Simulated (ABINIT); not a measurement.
Two runs on CaO (Fm-3m).

Symmetry: Fm-3m, No. 225, cubic system. The conventional cell has a = 4.807 Å, b = 4.807 Å, c = 4.807 Å, α = 90.00°, β = 90.00°, γ = 90.00°. Ca has 6 O at 2.40 Å nearest. Nearest to O lie 6 Ca at 2.40 Å. Farther neighbours and most contacts between anions are not listed.

```xyz
2
Lattice="0.0000 2.4036 2.4036 2.4036 0.0000 2.4036 2.4036 2.4036 0.0000" Properties=species:S:1:pos:R:3 pbc="T T T"
Ca    0.0000    0.0000    0.0000
O     2.4036    2.4036    2.4036
```

The cell and positions are those that the Materials Project relaxed with its own functionals (PBE, PBE+U or r2SCAN), kept fixed.

The first (ABINIT, G0W0 on PBE, norm-conserving files, 4×4×4 mesh, 41 bands, screening to 130.6 eV, Godby-Needs plasmon pole) moved the gap on the mesh from 3.66 eV to 5.72 eV.

**Question.** What gap does the second give (ABINIT, evGW0 on PBE, norm-conserving files, 4×4×4 mesh, 41 bands, screening to 130.6 eV, Godby-Needs plasmon pole, carried to self-consistency)?

6.07 eV, that is +0.35 eV from the first. Updating the levels in G widens the gap a little.

The 4×4×4 mesh is coarse for this cell, which bears on the long-range parts of exchange and screening.

Measured cost of this study's runs, whether or not they are used above (ABINIT, PBE, CaO, 2 atoms, cutoff 36 Ha), all on 4 MPI ranks of Arm Neoverse V1, shared host:

| run | k-mesh | bands | screening cutoff | frequencies | runs | wall time |
| --- | --- | --- | --- | --- | --- | --- |
| SCF | 8×8×8 | – | – | – | 1 | 9.9 s |
| states at fixed density | 4×4×4 | 45 | – | – | 1 | 5.9 s |
| screening | 4×4×4 | 41 | 4.8 Ha | plasmon pole | 1 | 5.9 s |
| G0W0 self-energy | 4×4×4 | 41 | 4.8 Ha | plasmon pole | 1 | 3.4 s |
| evGW0 self-energy, one cycle | 4×4×4 | 41 | 4.8 Ha | plasmon pole | 4 | 23 s each |

Each time is that of one step. Some steps read the files of earlier runs, which need not all be listed here.

[Paths, hosts, dates, memory and timing lines, banners, echoed tables and standing remarks are left out of the program output.]

[Logs are printed without paths, hosts, clocks, repeated set-up lines and the standing remarks that a program may print on its own settings, such as how far it seeks lower states.]

[Runs of the session that timed out or met a known fault of the program may be left out.]

[Hosts, paths, dates, database ids (printed as entryN), source tags and the programs' standing remarks are cut or masked in the printed files.]

[G0W0 gaps are taken among the corrected bands and points alone; a level outside them can change the order at an edge.]

[Where the unnamed code stands beside ABINIT at settings called matched, ABINIT's density can come from a denser mesh and the files from another edition; pairs whose starting gaps differed by over 0.03 eV were left out, so agreement reads better than it is.]
